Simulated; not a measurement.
Rows from a G0W0 calculation on SrZrS3 (Pnma) (G0W0 on LDA, plane waves, PAW; 2×4×2 mesh, 1349 empty bands, screening to 120 eV), in eV. Spin-orbit coupling is left out.

| row | Σx | Σc | Vxc | Z |
| --- | --- | --- | --- | --- |
| A | -9.68 | -4.30 | -14.57 | 0.75 |
| B | -9.75 | -5.02 | -15.49 | 0.74 |
| C | -18.03 | 1.65 | -16.02 | 0.74 |
| D | -17.90 | 1.64 | -15.89 | 0.74 |
| E | -17.71 | 1.73 | -15.62 | 0.74 |
| F | -8.65 | -4.25 | -13.50 | 0.76 |

Which rows are filled states and which are empty ones, and how can one tell?

Filled: C, D and E. Empty: A, B and F. The sign of Σc tells: for a filled state bare exchange, which holds its interaction with itself, lies below Vxc (Σx − Vxc is -2.0 eV or lower here) and screening gives part back as a positive Σc. For an empty state Σx lies above Vxc (+4.9 eV or more) and the Coulomb hole leaves Σc negative.

Cost of the run (G0W0, LDA, SrZrS3, 20 atoms, k-mesh 2×4×2, cutoff 420 eV, 1349 empty bands, screening cutoff 120 eV, contour deformation): 2.3 min of wall time on 1 × NVIDIA H100 80GB HBM3 (shared by up to 6 runs) with 3 threads of AMD EPYC 7R13 (Zen 3), shared host.

[Runs of the session that timed out or met a known fault of the program may be left out.]

[Cells called generated may have been cut or substituted from an entry of the Crystallography Open Database or the Materials Project.]

[Hosts, paths, dates, database ids (printed as entryN), source tags and the programs' standing remarks are cut or masked in the printed files.]
